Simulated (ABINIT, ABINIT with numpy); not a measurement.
```
Zero-point renormalisation of the gap of RbH by perturbation theory
1.0
    -2.89494    0.00000    2.89494
     0.00000    2.89494    2.89494
    -2.89494    2.89494    0.00000
Rb H
1 1
Direct
  0.00000 0.00000 0.00000
  0.50000 0.50000 0.50000
# method: DFT LDA, scalar-relativistic, plane waves, PseudoDojo norm-conserving pseudopotentials
# program: ABINIT 10.8.3 and ABINIT with numpy post-processing
# settings of one run: cutoff 37 Ha, 4×4×4 k-mesh, fixed occupations
# cost: 12 runs, 7.5 min in all on 8 MPI ranks of Arm Neoverse N1, shared host (the runs of this entry)
# notes: The database entry behind the starting cell differs from later determinations by our own check (0.1 to 0.3 % short, probably kX units). The program’s warnings: For k-point number: 1,
. The Fröhlich pole makes the plain sum converge as a + b/N at large N. The last two meshes, N = 16 and 24, extrapolate to a = -327 meV, against -333 meV with the analytic term on the densest mesh; coarser meshes do not yet follow the law. Without the analytic Fröhlich term at the zone centre the densest mesh gives -259 meV against -333 meV with it. The difference is the size of the analytic term on this mesh. Thermal expansion and anharmonic terms are left out, and cutoffs and meshes are modest. Spin–orbit coupling is left out, which can shift and split bands of the heavier elements.
# Kohn–Sham gap: 2.42 eV
# zero-point shift of the gap, 4×4×4 wavevectors: -531 meV on the mass shell, -493 meV linearised
# zero-point shift of the gap, 8×8×8 wavevectors: -376 meV on the mass shell, -320 meV linearised
# zero-point shift of the gap, 16×16×16 wavevectors: -336 meV on the mass shell, -242 meV linearised
# zero-point shift of the gap, 24×24×24 wavevectors: -333 meV on the mass shell, -217 meV linearised
# shift at 300 K, densest mesh: -332 meV
```

[Launcher and loader lines and one remark on files are left out of these logs.]

[Logs are printed without paths, hosts, clocks, repeated set-up lines and the standing remarks that a program may print on its own settings, such as how far it seeks lower states.]

[Hosts, paths, dates, database ids (printed as entryN), source tags and the programs' standing remarks are cut or masked in the printed files.]
